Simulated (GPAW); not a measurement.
# GaS (R-3m): G0W0 on several meshes in GPAW

Aim: the GW shift of GaS (R-3m) against the k mesh.

Program: GPAW 26.7.0. Level of theory: LDA and many-body steps on it, plane waves. Results are calculated unless marked as measured.

## 1. The starting structure

The structure is trigonal, space group R-3m (No. 166). Conventional cell: a = 3.604 Å, b = 3.604 Å, c = 23.968 Å, α = 90.00°, β = 90.00°, γ = 120.00°. Ga has 3 S at 2.34 Å and 1 Ga at 2.44 Å nearest. S has 3 Ga at 2.34 Å nearest. Farther neighbours and most contacts between anions are not listed.

Structure file:

```xyz
4
Lattice="1.8018 1.0403 7.9893 -1.8018 1.0403 7.9893 0.0000 -2.0806 7.9893" Properties=species:S:1:pos:R:3 pbc="T T T"
Ga    0.0000    0.0000   22.7498
Ga    0.0000    0.0000    1.2181
S     0.0000    0.0000    5.7056
S     0.0000    0.0000   18.2623
```

The cell and positions are those that the Materials Project relaxed with its own functionals (PBE, PBE+U or r2SCAN), kept fixed.

## 2. Empty states on the mesh, 4×4×4 mesh, 312 bands

This step: GPAW 26.7.0; DFT, LDA, plane waves, PAW.

The sums over transitions need many empty states on a uniform mesh; this step solves for them.

File run.py:

```python
import json
import numpy as np
from gpaw.mpi import world
from gpaw import GPAW

calc = GPAW('gs.gpw').fixed_density(kpts={'size': (4, 4, 4), 'gamma': True},
    parallel={'domain': 1, 'band': 1},
    txt='nscf.txt')
calc.diagonalize_full_hamiltonian(nbands=312)
calc.write('full.gpw', mode='all')
res = {}
kpts = calc.get_ibz_k_points()
res['kpts'] = kpts
res['eigenvalues'] = [calc.get_eigenvalues(kpt=k) for k in range(len(kpts))]
res['n_electrons'] = calc.get_number_of_electrons()

if world.rank == 0:
    with open('result.json', 'w') as f:
        json.dump(res, f, default=lambda x: x.tolist())
```

On the command line:

```sh
$ mpirun -n 4 gpaw python run.py
```

Numbers of over 12 decimals in the logs are rounded to 6 here.

What it wrote:

```text
Diagonalizing LCAO Hamiltonian
Converting LCAO to pw mode
convergence criteria:
- Maximum integral of absolute [eigenst]ate change: 4e-08 eV^2 / valence electron
maximum number of iterations: 100

SCF iterations
|iter     |     time |      energy | eigst |  dens |
|iter:   1|  |             | +0.68 |       |
|iter:   2|  |             | -0.89 |       |
|iter:   3|  |             | -1.92 |       |
[...]
|iter:  10|  |             | -6.64 |       |
|iter:  11|  |             | -7.25 |       |
|iter:  12|  |             | -7.83c|       |
SCF steps: 12
  __  _  _
 | _ |_)|_||  |
 |__||  | ||/\| - 26.7.0

Input parameters:
  mode=PW(ecut=450.000000),
  convergence={'density': 1e-06, 'bands': -3},
  gpts=array([42, 42, 42]),
  kpts=MonkhorstPack(size=(4, 4, 4), gamma=True),
  maxiter=100,
  nbands=17,
  occupations=Occupations(name='fermi-dirac', width=0.001, fixmagmom=False),
  parallel={'domain': 1, 'band': 1},
  xc=XC(name='LDA')
Matrix size: 1953x1953
# Writing to full.gpw (mode='all')
  [... matrices ...]

timing:  # [seconds]
  Total: 43.988  # ━━━━━━━━━━━━━━━━━━━━━━━━━━━━━━━━━━━━━━━━━━━━━━━━━━━━━━━━━━
```

It took 55 s on 4 MPI ranks of Arm Neoverse V1, shared host; peak memory 2.2 GiB.

Numbers from this step:

```
gap                                                           : 1.462 eV
k of the valence top                                          : 0.5, 0.5, 0.5
k of the conduction bottom                                    : 0.5, 0.5, 0.5
least direct gap                                              : 1.462 eV
k points computed                                             : 13
lowest point of the top converged band, above the valence top : 120.7297 eV
```

On this mesh the gap is 1.462 eV.

## 3. 4×4×4

G0W0 replaces the xc potential by the self-energy, built once from these orbitals. Only a window of levels is corrected, while the sums run over the empty bands that the input names.

This step: G0W0 on LDA, plane waves, PAW.

File run.py:

```python
import json
import numpy as np
from gpaw.mpi import world
from gpaw.response.g0w0 import G0W0

gw = G0W0('full.gpw',
    filename='gw',
    kpts=[0, 12],
    bands=(7, 11),
    ecut=39,
    nbands=49,
    integrate_gamma='WS',
    ppa=True)
gw.calculate()
res = {mode: {k: v for k, v in r.items() if k != 'sigma_eskwn'}
       for mode, r in gw.all_results.items()}

if world.rank == 0:
    with open('result.json', 'w') as f:
        json.dump(res, f, default=lambda x: x.tolist())
```

On the command line:

```sh
$ mpirun -n 4 gpaw python run.py
```

What it wrote:

```text
Using integrator: PointIntegrator
FrequencyGridDescriptor(from 0.000+0.000j to 0.000+27.211j eV, 2 points)
Nonperiodic BCs:  [False False False]
Using integrator: PointIntegrator
FrequencyGridDescriptor(from 0.000+0.000j to 0.000+27.211j eV, 2 points)
Nonperiodic BCs:  [False False False]
  ___  _ _ _
 |   || | | |
 | | || | | |
 |__ ||_____|
 |___|

BZ k-points: Symmetries present (total): 12

  [... matrices ...]
64 k-points: 4 x 4 x 4 Monkhorst-Pack grid + [1/8,1/8,1/8]
13 k-points in the irreducible part of the Brillouin zone
       k-points in crystal coordinates                weights
   0:     0.00000000    0.00000000    0.00000000          1/64
   1:     0.25000000    0.00000000   -0.25000000          6/64
   2:     0.25000000    0.00000000    0.00000000          6/64
   3:     0.25000000    0.25000000   -0.25000000          6/64
   4:     0.25000000    0.25000000    0.00000000          6/64
   5:     0.25000000    0.25000000    0.25000000          2/64
   6:     0.50000000    0.00000000    0.00000000          3/64
   7:     0.50000000    0.25000000   -0.25000000          6/64
   8:     0.50000000    0.25000000    0.00000000         12/64
   9:     0.50000000    0.25000000    0.25000000          6/64
          ...
  12:     0.50000000    0.50000000    0.50000000          1/64

Distributing spins, k-points and bands (1 x 2 x 4) over 4 processes
Number of blocks: 1

Quasi particle states:
k-points (IBZ indices): [0, 12]
Band range: (7, 11)
  [... matrices ...]
Computational parameters:
Plane wave cut-off: 39 eV
Number of bands: 49
Coulomb cutoff: None
Broadening: 0.1 eV

fxc modes: GW
Kernel: RPA
Using Godby-Needs plasmon-pole approximation:
  Fitting energy: i*E0, E0 = 1.000 Hartree
Summing all q:

Calculating screened Coulomb potential
No Coulomb truncation
FrequencyGridDescriptor(from 0.000+0.000j to 0.000+27.211j eV, 2 points)
Removing empty qpoint cache files...

Calculating chi0 body with:
    Ground state adapter containing:
    Number of spins: 1
    Number of kpoints: 64
    Number of irreducible kpoints: 13
    Number of completely occupied states: 9
    Number of partially occupied states: 9
    Occupied states memory: 10.174438 M / cpu

    Linear response parametrization:
    q_c: [0.0, 0.0, 0.0]
    Number of frequency points: 2
    Planewave cutoff: 39.0
    Number of bands: 49
    Number of planewaves: 45
    Broadening (eta): 1e-06
    comm.size: 4
    kncomm.size: 4
    blockcomm.size: 1

    Memory estimate of potentially large arrays:
        chi0_wGG: 0.061798 M / cpu
Integrating chi0 body.

Symmetries of q_c:
    Direct symmetries (Uq -> q): 12
    Indirect symmetries (TUq -> q): 0
In total 12 allowed symmetries.

  [... matrices ...]
13 groups of equivalent kpoints. 79.6875% reduction.

Integral kind: response function
Integrating chi0 head and wings.

Symmetries of q_c:
    Direct symmetries (Uq -> q): 12
    Indirect symmetries (TUq -> q): 0
In total 12 allowed symmetries.

  [... matrices ...]
13 groups of equivalent kpoints. 79.6875% reduction.

Integral kind: response function wings

Calculating chi0 body with:
    Ground state adapter containing:
    Number of spins: 1
    Number of kpoints: 64
    Number of irreducible kpoints: 13
    Number of completely occupied states: 9
    Number of partially occupied states: 9
    Occupied states memory: 10.174438 M / cpu

    Linear response parametrization:
[... the further q-points ...]

Results:
f:      Occupation numbers
eps:     KS-eigenvalues [eV]
vxc:     KS vxc [eV]
exx:     Exact exchange [eV]
sigma:   Self-energies [eV]
dsigma:  Self-energy derivatives
Z:       Renormalization factors
qp:      QP-energies [eV]

k-point 0 (0): (0.000, 0.000, 0.000)                GW
band       f     eps     vxc     exx   sigma  dsigma       Z      qp
                                                                   GW
   7   1.000   2.240 -16.191 -18.693   2.603  -0.276   0.784   2.320
   8   1.000   2.521 -13.489 -15.607   2.045  -0.267   0.790   2.464
   9   0.000   5.747 -15.243 -10.347  -2.959  -0.244   0.804   7.304
  10   0.000   6.622 -13.994  -8.893  -3.218  -0.232   0.811   8.150

k-point 1 (12): (0.500, 0.500, 0.500)                GW
band       f     eps     vxc     exx   sigma  dsigma       Z      qp
                                                                   GW
   7   1.000   2.297 -16.269 -18.743   2.590  -0.276   0.784   2.388
   8   1.000   3.738 -15.431 -17.160   1.934  -0.266   0.790   3.900
   9   0.000   5.200 -14.894 -10.201  -2.860  -0.235   0.809   6.683
  10   0.000   6.498 -13.784  -8.683  -3.235  -0.232   0.812   8.013
```

Elapsed: 82 s, on 4 MPI ranks; peak memory 2.1 GiB.

This step gave:

```
G0W0 gap on the points computed              : 2.783 eV
least direct G0W0 gap on the computed points : 2.783 eV
Z at the valence top                         : 0.7901
Z at the conduction bottom                   : 0.8094
starting gap on the mesh                     : 1.462 eV
k of the valence top                         : 0.5, 0.5, 0.5
k of the conduction bottom                   : 0.5, 0.5, 0.5
```

The gap on the mesh goes from 1.46 eV to 2.78 eV, a correction of +1.32 eV.

## 4. Empty states on the mesh, 6×6×6 mesh, 59 bands

This step: DFT, LDA, plane waves, PAW.

File run.py:

```python
import json
import numpy as np
from gpaw.mpi import world
from gpaw import GPAW

calc = GPAW('gs.gpw').fixed_density(kpts={'size': (6, 6, 6), 'gamma': True},
    nbands=68,
    convergence={'bands': 59},
    txt='nscf.txt')
calc.write('full.gpw', mode='all')
res = {}
kpts = calc.get_ibz_k_points()
res['kpts'] = kpts
res['eigenvalues'] = [calc.get_eigenvalues(kpt=k) for k in range(len(kpts))]
res['n_electrons'] = calc.get_number_of_electrons()

if world.rank == 0:
    with open('result.json', 'w') as f:
        json.dump(res, f, default=lambda x: x.tolist())
```

On the command line:

```sh
$ mpirun -n 4 gpaw python run.py
```

What it wrote:

```text
Diagonalizing LCAO Hamiltonian
Converting LCAO to pw mode
convergence criteria:
- Maximum integral of absolute [eigenst]ate change: 4e-08 eV^2 / valence electron
maximum number of iterations: 100

SCF iterations
|iter     |     time |      energy | eigst |  dens |
|iter:   1|  |             | +3.82 |       |
|iter:   2|  |             | +2.50 |       |
|iter:   3|  |             | +1.23 |       |
[...]
|iter:  10|  |             | -6.35 |       |
|iter:  11|  |             | -7.03 |       |
|iter:  12|  |             | -7.55c|       |
SCF steps: 12
  __  _  _
 | _ |_)|_||  |
 |__||  | ||/\| - 26.7.0

Input parameters:
  mode=PW(ecut=450.000000),
  convergence={'bands': 59},
  gpts=array([42, 42, 42]),
  kpts=MonkhorstPack(size=(6, 6, 6), gamma=True),
  maxiter=100,
  nbands=68,
  occupations=Occupations(name='fermi-dirac', width=0.001, fixmagmom=False),
  parallel={},
  xc=XC(name='LDA')
# Writing to full.gpw (mode='all')
  [... matrices ...]

timing:  # [seconds]
  Total: 0.044  # ━━━━━━━━━━━━━━━━━━━━━━━━━━━━━━━━━━━━━━━━━━━━━━━━━━━━━━━━━━━
```

The job ended after 81 s (4 MPI ranks; peak memory 1.2 GiB).

Numbers from this step:

- gap: 1.462 eV
- k of the valence top: 0.5, 0.5, 0.5
- k of the conduction bottom: 0.5, 0.5, 0.5
- least direct gap: 1.462 eV
- k points computed: 32
- lowest point of the top converged band, above the valence top: 30.62 eV

On this mesh the gap is 1.462 eV.

## 5. 6×6×6

This step: G0W0 on LDA, plane waves, PAW.

File run.py:

```python
import json
import numpy as np
from gpaw.mpi import world
from gpaw.response.g0w0 import G0W0

gw = G0W0('full.gpw',
    filename='gw',
    kpts=[0, 31],
    bands=(7, 11),
    ecut=39,
    nbands=49,
    integrate_gamma='WS',
    ppa=True)
gw.calculate()
res = {mode: {k: v for k, v in r.items() if k != 'sigma_eskwn'}
       for mode, r in gw.all_results.items()}

if world.rank == 0:
    with open('result.json', 'w') as f:
        json.dump(res, f, default=lambda x: x.tolist())
```

On the command line:

```sh
$ mpirun -n 4 gpaw python run.py
```

What it wrote:

```text
Using integrator: PointIntegrator
FrequencyGridDescriptor(from 0.000+0.000j to 0.000+27.211j eV, 2 points)
Nonperiodic BCs:  [False False False]
Using integrator: PointIntegrator
FrequencyGridDescriptor(from 0.000+0.000j to 0.000+27.211j eV, 2 points)
Nonperiodic BCs:  [False False False]
  ___  _ _ _
 |   || | | |
 | | || | | |
 |__ ||_____|
 |___|

BZ k-points: Symmetries present (total): 12

  [... matrices ...]
216 k-points: 6 x 6 x 6 Monkhorst-Pack grid + [1/12,1/12,1/12]
32 k-points in the irreducible part of the Brillouin zone
       k-points in crystal coordinates                weights
   0:     0.00000000    0.00000000    0.00000000          1/216
   1:     0.16666667    0.00000000   -0.16666667          6/216
   2:     0.16666667    0.00000000    0.00000000          6/216
[...]
9:     0.33333333    0.00000000    0.00000000          6/216
          ...
  31:     0.50000000    0.50000000    0.50000000          1/216

Distributing spins, k-points and bands (1 x 2 x 4) over 4 processes
Number of blocks: 1

Quasi particle states:
k-points (IBZ indices): [0, 31]
Band range: (7, 11)
  [... matrices ...]
Computational parameters:
Plane wave cut-off: 39 eV
Number of bands: 49
Coulomb cutoff: None
Broadening: 0.1 eV

fxc modes: GW
Kernel: RPA
Using Godby-Needs plasmon-pole approximation:
  Fitting energy: i*E0, E0 = 1.000 Hartree
Summing all q:

Calculating screened Coulomb potential
No Coulomb truncation
FrequencyGridDescriptor(from 0.000+0.000j to 0.000+27.211j eV, 2 points)
Removing empty qpoint cache files...

Calculating chi0 body with:
    Ground state adapter containing:
    Number of spins: 1
    Number of kpoints: 216
    Number of irreducible kpoints: 32
    Number of completely occupied states: 9
[...]
q_c: [1.3877787807814457e-17, 1.3877787807814457e-17, 1.3877787807814457e-17]
    Number of frequency points: 2
    Planewave cutoff: 39.0
    Number of bands: 49
    Number of planewaves: 45
    Broadening (eta): 1e-06
    comm.size: 4
    kncomm.size: 4
    blockcomm.size: 1

    Memory estimate of potentially large arrays:
        chi0_wGG: 0.061798 M / cpu
Integrating chi0 body.

Symmetries of q_c:
    Direct symmetries (Uq -> q): 12
    Indirect symmetries (TUq -> q): 0
In total 12 allowed symmetries.

  [... matrices ...]
32 groups of equivalent kpoints. 85.185185% reduction.

Integral kind: response function
Integrating chi0 head and wings.

Symmetries of q_c:
    Direct symmetries (Uq -> q): 12
    Indirect symmetries (TUq -> q): 0
In total 12 allowed symmetries.

  [... matrices ...]
32 groups of equivalent kpoints. 85.185185% reduction.

Integral kind: response function wings

Calculating chi0 body with:
    Ground state adapter containing:
    Number of spins: 1
    Number of kpoints: 216
    Number of irreducible kpoints: 32
    Number of completely occupied states: 9
    Number of partially occupied states: 9
[... the further q-points ...]

Results:
f:      Occupation numbers
eps:     KS-eigenvalues [eV]
vxc:     KS vxc [eV]
exx:     Exact exchange [eV]
sigma:   Self-energies [eV]
dsigma:  Self-energy derivatives
Z:       Renormalization factors
qp:      QP-energies [eV]

k-point 0 (0): (0.000, 0.000, 0.000)                GW
band       f     eps     vxc     exx   sigma  dsigma       Z      qp
                                                                   GW
   7   1.000   2.240 -16.191 -18.549   2.499  -0.275   0.784   2.351
   8   1.000   2.521 -13.489 -15.629   2.058  -0.267   0.789   2.457
   9   0.000   5.747 -15.243 -10.494  -2.841  -0.242   0.805   7.284
[...]
k-point 1 (31): (0.500, 0.500, 0.500)                GW
band       f     eps     vxc     exx   sigma  dsigma       Z      qp
                                                                   GW
[...]
9   0.000   5.200 -14.894 -10.335  -2.756  -0.234   0.811   6.662
  10   0.000   6.498 -13.784  -8.812  -3.134  -0.230   0.813   7.991
```

Wall time 11 min (4 MPI ranks); peak memory 3.6 GiB; 43 min of CPU time.

This step gave:

| Property | Result |
| --- | --- |
| G0W0 gap on the points computed | 2.768 eV |
| least direct G0W0 gap on the computed points | 2.768 eV |
| Z at the valence top | 0.7900 |
| Z at the conduction bottom | 0.8106 |
| starting gap on the mesh | 1.462 eV |
| k of the valence top | 0.5, 0.5, 0.5 |
| k of the conduction bottom | 0.5, 0.5, 0.5 |

Against G0W0 in GPAW (4×4×4 mesh, 49 bands, screening to 39 eV, Godby-Needs plasmon pole), the gap moves by −0.015 eV.

## 6. Side by side

Times are wall times on 4 MPI ranks of Arm Neoverse V1, shared host, good to a factor of about two.

```
  run   mesh  bands  screening cutoff (eV)  DFT gap (eV)  gap on the mesh (eV)  direct (eV)    time
4×4×4  4×4×4     49                     39         1.462                 2.783        2.783    82 s
6×6×6  6×6×6     49                     39         1.462                 2.768        2.768  11 min
```

## 7. Results

```json
{
  "4×4×4": "2.783 eV",
  "6×6×6": "2.768 eV",
  "known limits": "not at the basis limit; no spin-orbit coupling"
}
```

6×6×6: −0.015 eV against 4×4×4. Bands and cutoff are finite, so the gap is not at the basis limit. The miss can reach some tenths of an eV and take either sign; the mesh is an error of its own. These stock PAW sets were not made for GW; the filled d or f shell of Ga lies in the frozen core, which bears on start and correction. In the G0W0 runs levels were corrected at 2 k points alone, so a gap called «on the mesh» is the least over those, and an edge elsewhere would be missed. Mesh or cutoff lie under what a gap needs, so these runs test behaviour and cost; their gaps are not to be quoted. The many-body steps are scalar-relativistic: spin-orbit coupling is not in them.

[Paths, hosts, dates, memory and timing lines, banners, echoed tables and standing remarks are left out of the program output.]

[Logs are printed without paths, hosts, clocks, repeated set-up lines and the standing remarks that a program may print on its own settings, such as how far it seeks lower states.]

[Runs of the session that timed out or met a known fault of the program may be left out.]

[Hosts, paths, dates, database ids (printed as entryN), source tags and the programs' standing remarks are cut or masked in the printed files.]
